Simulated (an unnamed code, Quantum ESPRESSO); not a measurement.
# Li2O (Fm-3m): third-order response, part 2 of 3

Aim: Raman and infrared lines of Li2O (Fm-3m).

Quantum ESPRESSO 8.0 development, patched; DFT LDA, scalar-relativistic, plane waves, PseudoDojo norm-conserving pseudopotentials.

So far. Step 2 (A first look): A gap of 4.8 eV opens on this mesh, so the crystal is taken as an insulator; the start stands at -6.4 GPa. Step 4 (Ground state): The cell stands at -0.032 GPa, close enough for phonons. The relaxed cell has a = 4.491 Å (conventional setting).

### 5. Linear response at Γ

At q = 0 one unit cell holds all displacements; symmetry groups them into irreducible representations that are solved one by one. The response to a field gives ε∞ and the Born charges, which polar modes need. Third-order response adds the Raman tensors.

Input file ph.in:

```
phonons
&inputph
   prefix = 'x'
   outdir = './tmp'
   fildyn = 'g.dyn'
   tr2_ph = 1.0d-18
   epsil = .true.
   lraman = .true.
   elop = .true.
/
0.000000000000 0.000000000000 0.000000000000
```

Command:

```
> OMP_NUM_THREADS=1 mpirun -n 2 ph.x -nk 2 -in ph.in > ph.out
```

Output:

```text
[banners, grids, parts of the stress and lines that vanish by symmetry left out]
[banner, memory and clock lines left out]
Program PHONON v.8.0dev

[...]
(   1q-points):
[...]
Exchange-correlation= PW
                           (   1   4   0   0   0   0   0)
[...]
kinetic-energy cut-off    =      84.0000  Ry
     charge density cut-off    =     336.0000  Ry
     convergence threshold     =      1.0E-18
[...]
Exchange-correlation= PW
                           (   1   4   0   0   0   0   0)
[...]
q = (   0.0000000   0.0000000   0.0000000 )
     49 Sym.Ops. (with q -> -q+G )
     G cutoff =  306.5151  (  16049 G-vectors)     FFT grid: ( 36, 36, 36)
     number of k points=    29
[...]
Mode symmetry, O_h (m-3m)  point group:
[...]
Dielectric constant
[...]
End of electric fields calculation
          Dielectric constant in cartesian axis
          (       2.897892794       0.000000000      -0.000000000 )
          (       0.000000000       2.897892794       0.000000000 )
          (      -0.000000000       0.000000000       2.897892794 )
          Effective charges (d Force / dE) in cartesian axis without acoustic sum rule applied (asr)
           atom    1  Li    Mean Z*:        0.88895
      Ex  (        0.88895        0.00000       -0.00000 )
      Ey  (        0.00000        0.88895        0.00000 )
      Ez  (       -0.00000        0.00000        0.88895 )
           atom    2  Li    Mean Z*:        0.88895
      Ex  (        0.88895        0.00000        0.00000 )
      Ey  (        0.00000        0.88895        0.00000 )
      Ez  (        0.00000        0.00000        0.88895 )
           atom    3  O     Mean Z*:       -1.77800
      Ex  (       -1.77800        0.00000        0.00000 )
      Ey  (        0.00000       -1.77800       -0.00000 )
      Ez  (        0.00000       -0.00000       -1.77800 )
          Effective charges Sum: Mean:       -0.00011
[...]
Effective charges (d Force / dE) in cartesian axis with asr applied:
           atom    1  Li    Mean Z*:        0.88898
[...]
atom    2  Li    Mean Z*:        0.88898
[...]
atom    3  O     Mean Z*:       -1.77797
[...]
Dielectric constant from finite-differences
          (       2.897848020       0.000000000       0.000000000 )
          (       0.000000000       2.897848020      -0.000000000 )
          (       0.000000000      -0.000000000       2.897848020 )
[...]
(       0.000000000       0.000000000      -0.000000000 )
          (       0.000000000       0.000000000       0.000000000 )
          (       0.000000000      -0.000000000      -0.000000000 )
          (       0.000000000       0.000000000      -0.000000000 )
          (       0.000000000       0.000000000      -0.000000000 )
          (      -0.000000000       0.000000000       0.000000000 )
          (      -0.000000000      -0.000000000      -0.000000000 )
          (      -0.000000000      -0.000000000      -0.000000000 )
[...]
(       0.000000000       0.000000000       0.000000000 )
          (      -0.000000000      -0.000000000       0.000000000 )
          (       0.000000000      -0.000000000      -0.000000000 )
          (      -0.000000000      -0.000000000      -0.000000000 )
          (      -0.000000000      -0.000000000      -0.000000000 )
[...]
Representation #   1 modes #   1   2   3
[...]
End of self-consistent calculation
     Convergence has been achieved
     Representation #   2 modes #   4   5   6
[...]
End of self-consistent calculation
     Convergence has been achieved
     Representation #   3 modes #   7   8   9
[...]
End of self-consistent calculation
     Convergence has been achieved
[...]
Dielectric constant in cartesian axis
          (       2.897892794       0.000000000      -0.000000000 )
          (       0.000000000       2.897892794       0.000000000 )
          (      -0.000000000       0.000000000       2.897892794 )
          Effective charges (d Force / dE) in cartesian axis without acoustic sum rule applied (asr)
           atom    1  Li    Mean Z*:        0.88895
      Ex  (        0.88895        0.00000       -0.00000 )
      Ey  (        0.00000        0.88895        0.00000 )
      Ez  (       -0.00000        0.00000        0.88895 )
           atom    2  Li    Mean Z*:        0.88895
      Ex  (        0.88895        0.00000        0.00000 )
      Ey  (        0.00000        0.88895        0.00000 )
      Ez  (        0.00000        0.00000        0.88895 )
           atom    3  O     Mean Z*:       -1.77800
      Ex  (       -1.77800        0.00000        0.00000 )
      Ey  (        0.00000       -1.77800       -0.00000 )
      Ez  (        0.00000       -0.00000       -1.77800 )
          Effective charges Sum: Mean:       -0.00011
[...]
Effective charges (d Force / dE) in cartesian axis with asr applied:
           atom    1  Li    Mean Z*:        0.88898
[...]
atom    2  Li    Mean Z*:        0.88898
[...]
atom    3  O     Mean Z*:       -1.77797
[...]
q = (    0.000000000   0.000000000   0.000000000 )
[...]
freq (    1) =       0.053056 [THz] =       1.769742 [cm-1]
     freq (    2) =       0.053056 [THz] =       1.769742 [cm-1]
     freq (    3) =       0.053056 [THz] =       1.769742 [cm-1]
     freq (    4) =      14.421078 [THz] =     481.035370 [cm-1]
     freq (    5) =      14.421078 [THz] =     481.035370 [cm-1]
     freq (    6) =      14.421078 [THz] =     481.035370 [cm-1]
     freq (    7) =      16.872591 [THz] =     562.809059 [cm-1]
     freq (    8) =      16.872591 [THz] =     562.809059 [cm-1]
     freq (    9) =      16.872591 [THz] =     562.809059 [cm-1]
[...]
Mode symmetry, O_h (m-3m)  point group:
     freq (   1-   3) =          1.8  [cm-1]   --> T_1u G_15  G_4- I
     freq (   4-   6) =        481.0  [cm-1]   --> T_1u G_15  G_4- I
     freq (   7-   9) =        562.8  [cm-1]   --> T_2g G_25' G_5+ R
```

This step gave:

```
miss of the charge sum rule                                       : 1.00e-4 e
largest acoustic frequency at the zone centre before the sum rule : 1.77 cm⁻¹
highest optical zone-centre mode (no LO-TO term)                  : 562.8 cm⁻¹
lowest optical zone-centre mode                                   : 481.0 cm⁻¹
mean high-frequency dielectric constant                           : 2.898
largest Born charge in size (third of the trace)                  : 1.778 e
```

Born charge (rows field, columns displacement), before the sum rule (e), principal values of the symmetric part by kind of site:

```
atom  atoms with these values    low  middle   high   mean
 Li1                        2   0.89    0.89   0.89   0.89
  O3                        1  -1.78   -1.78  -1.78  -1.78
```

In full for Li1:

```
0.89 0.00 0.00
0.00 0.89 0.00
0.00 0.00 0.89
```

High-frequency dielectric tensor:

```
2.90 0.00 0.00
0.00 2.90 0.00
0.00 0.00 2.90
```

The acoustic modes at Γ come out as far as 1.8 cm⁻¹ from zero, where they should vanish, a small numerical error; the Born charges miss their sum rule by 1.0e-4 e, which is good.

### 6. Zone-centre analysis

A rigid shift of the crystal must cost nothing, but grids and finite bases break this; the acoustic sum rule is imposed before the matrix is diagonalised again. With Born charges the intensities follow, and the static dielectric tensor.

Input file dynmat.in:

```
&input
   fildyn = 'g.dyn'
   asr = 'simple'
   fileig = 'dynmat.eig'
   lperm = .true.
/
```

Command:

```
> dynmat.x -in dynmat.in > dynmat.out
```

Output:

```text
[banner, memory and clock lines left out]
Program DYNMAT v.8.0dev

     Reading Dynamical Matrix from file g.dyn
     ...Force constants read
     ...epsilon and Z* read
     ...Raman cross sections read
     A direction for q was not specified:TO-LO splitting will be absent

     Polarizability (A^3 units)
     multiply by 0.612508 for Clausius-Mossotti correction (not under assume_isolated = 'mt')
         3.420257    0.000000   -0.000000
         0.000000    3.420257    0.000000
        -0.000000    0.000000    3.420257

     IR activities are in (D/A)^2/amu units
     Raman activities are in A^4/amu units
     multiply Raman by 0.140750 for Clausius-Mossotti correction (not under assume_isolated = 'mt')

# mode   [cm-1]    [THz]      IR          Raman   depol.fact
    1     -0.00   -0.0000    0.0000         0.0000    0.4058
    2     -0.00   -0.0000    0.0000         0.0000    0.1054
    3      0.00    0.0000    0.0000         0.0000    0.2927
    4    481.03   14.4210    9.8130         0.0000    0.5937
    5    481.03   14.4210    9.8130         0.0000    0.3873
    6    481.03   14.4210    9.8130         0.0000    0.4241
    7    562.81   16.8726    0.0000         1.4923    0.7500
    8    562.81   16.8726    0.0000         1.4923    0.7500
    9    562.81   16.8726    0.0000         1.4923    0.7500

Electronic dielectric permittivity tensor (relative, adimensional)
         2.897893    0.000000   -0.000000
         0.000000    2.897893    0.000000
        -0.000000    0.000000    2.897893

 ... with zone-center polar mode contributions
         6.891891    0.000000    0.000000
         0.000000    6.891891   -0.000000
         0.000000   -0.000000    6.891891

)
 **************************************************************************
```

This step gave:

```
mean static dielectric constant : 6.892
```

Unit eigenvectors of the mass-weighted matrix after the sum rule; no LO-TO term. The modes at Γ (shares of kinetic energy by element, %):

```
mode  frequency (cm⁻¹)  symmetry  Li %  O %
   1               0.0  acoustic    46   54
   2               0.0  acoustic    46   54
   3               0.0  acoustic    46   54
   4             481.0       T1u    54   46
   5             481.0       T1u    54   46
   6             481.0       T1u    54   46
   7             562.8       T2g   100    0
   8             562.8       T2g   100    0
   9             562.8       T2g   100    0
```

Displacements in mode 5 (481.0 cm⁻¹), the largest set to 1:
```
Li1  0.00  0.00 -1.00
Li2  0.00  0.00 -1.00
O3   0.00  0.00  0.87
```

Displacements in mode 9 (562.8 cm⁻¹), the largest set to 1:
```
Li1  0.21  1.00  0.46
Li2 -0.21 -1.00 -0.46
O3   0.00  0.00  0.00
```

Degenerate modes summed, no LO-TO term. Lines of the infrared spectrum (strongest = 100):

```
position (cm⁻¹)  lines merged  label  IR intensity, relative
            481             3    T1u                     100
            563             3    T2g                     0.0
```

Degenerate modes summed. Lines of the Raman spectrum (strongest = 100):

```
position (cm⁻¹)  lines merged  label  Raman activity, relative
            481             3    T1u                       0.0
            563             3    T2g                       100
```

Static dielectric tensor (ions relaxed, fixed cell):

```
6.89 0.00 0.00
0.00 6.89 0.00
0.00 0.00 6.89
```

The rule moves no optical mode by more than 0.1 cm⁻¹.

### 7. Sum rules set otherwise: a sum rule for molecules or wires on a crystal

This rule also removes rotations, which suits wires and not a crystal; it is tried to see the harm.

Input file dynmat.in:

```
&input
   fildyn = 'g.dyn'
   asr = 'one-dim'
   fileig = 'dynmat.eig'
   lperm = .true.
/
```

Command:

```
> dynmat.x -in dynmat.in > dynmat.out
```

Output:

```text
[banner, memory and clock lines left out]
Program DYNMAT v.8.0dev

     Reading Dynamical Matrix from file g.dyn
     ...Force constants read
     ...epsilon and Z* read
     ...Raman cross sections read
asr rotation axis in 1D system=    3
     For the rotational sum rules    2 atoms are taken in another cell, next to their neighbours
     Acoustic Sum Rule: || Z*(ASR) - Z*(orig)|| =    1.080105E-04
     Acoustic Sum Rule: ||dyn(ASR) - dyn(orig)||=    1.663808E-01
     Message from routine dynmat:
     WARNING: the charges keep any dipole. Ignore the strengths of the modes set to zero; with q typed a rigid rotation may get a frequency
     A direction for q was not specified:TO-LO splitting will be absent

     Polarizability (A^3 units)
     multiply by 0.612508 for Clausius-Mossotti correction (not under assume_isolated = 'mt')
         3.420257    0.000000   -0.000000
         0.000000    3.420257    0.000000
        -0.000000    0.000000    3.420257

     IR activities are in (D/A)^2/amu units
     Raman activities are in A^4/amu units
     multiply Raman by 0.140750 for Clausius-Mossotti correction (not under assume_isolated = 'mt')

# mode   [cm-1]    [THz]      IR          Raman   depol.fact
    1     -0.00   -0.0000    0.0000         0.8364    0.7500
    2      0.00    0.0000    0.0000         0.0083    0.7500
    3      0.00    0.0000    0.0000         0.5699    0.7500
    4      0.00    0.0000    0.0000         0.0776    0.7500
    5    481.04   14.4212    9.8130         0.0000    0.7500
    6    481.04   14.4212    9.8130         0.0000    0.7500
    7    481.04   14.4212    9.8130         0.0000    0.7500
    8    562.81   16.8726    0.0000         1.4923    0.7500
    9    562.81   16.8726    0.0000         1.4923    0.7500

Electronic dielectric permittivity tensor (relative, adimensional)
         2.897893    0.000000   -0.000000
         0.000000    2.897893    0.000000
        -0.000000    0.000000    2.897893

 ... with zone-center polar mode contributions
         6.891789    0.000000   -0.000000
         0.000000    6.891789   -0.000000
        -0.000000   -0.000000    6.891789
```

The run ended normally, but on settings that are not sound.

The fault: a sum rule for molecules or wires on a crystal; 1 optical mode is projected out to zero frequency, as if it were a rotation.

For a crystal the rule has to be 'simple' or 'crystal'.

Zone-centre frequencies as printed; negative means imaginary. Modes:

```
mode  frequency (cm⁻¹)
   1                 0
   2                 0
   3                 0
   4                 0
   5               481
   6               481
   7               481
   8             562.8
   9             562.8
```

### 8. The LO-TO splitting (1 0 0)

A longitudinal polar mode sets up a macroscopic field that stiffens it; the term hangs on the direction from which q goes to zero.

Input file dynmat.in:

```
&input
   fildyn = 'g.dyn'
   asr = 'simple'
   fileig = 'dynmat.eig'
   q(1) = 1.0
   q(2) = 0.0
   q(3) = 0.0
/
```

Command:

```
> dynmat.x -in dynmat.in > dynmat.out
```

Output:

```text
[banner, memory and clock lines left out]
Program DYNMAT v.8.0dev

     Reading Dynamical Matrix from file g.dyn
     ...Force constants read
     ...epsilon and Z* read
     ...Raman cross sections read

     Polarizability (A^3 units)
     multiply by 0.612508 for Clausius-Mossotti correction (not under assume_isolated = 'mt')
         3.420257    0.000000   -0.000000
         0.000000    3.420257    0.000000
        -0.000000    0.000000    3.420257

     IR activities are in (D/A)^2/amu units
     Raman activities are in A^4/amu units
     multiply Raman by 0.140750 for Clausius-Mossotti correction (not under assume_isolated = 'mt')

# mode   [cm-1]    [THz]      IR          Raman   depol.fact
    1     -0.00   -0.0000    0.0000         0.0000    0.7382
    2      0.00    0.0000    0.0000         0.0000    0.6346
    3      0.00    0.0000    0.0000         0.0000    0.1447
    4    481.03   14.4210    9.8130         0.0000    0.1362
    5    481.03   14.4210    9.8130         0.0000    0.3871
    6    562.81   16.8726    0.0000         1.4923    0.7500
    7    562.81   16.8726    0.0000         1.4923    0.7500
    8    562.81   16.8726    0.0000         1.4923    0.7500
    9    741.83   22.2394    9.8130         0.0000    0.7200

[end of the log left out, with the tail of the file of modes that dynmat.x writes under the same name]
```

This step gave:

```yaml
highest_mode_moved_by_the_lo_to_term: 741.8 cm⁻¹
```

Zone-centre frequencies as printed; negative means imaginary. Modes:

```
mode  frequency (cm⁻¹)
   1                 0
   2                 0
   3                 0
   4               481
   5               481
   6             562.8
   7             562.8
   8             562.8
   9             741.8
```

The field moves one mode, from 481 to 742 cm⁻¹; the others stay.

(Part 2 of 3 ends here.)

[Host names and launcher messages were left out of these logs when they were recorded.]

[Logs are printed without paths, hosts, clocks, repeated set-up lines and the standing remarks that a program may print on its own settings, such as how far it seeks lower states.]

[Hosts, paths, dates, database ids (printed as entryN), source tags and the programs' standing remarks are cut or masked in the printed files.]
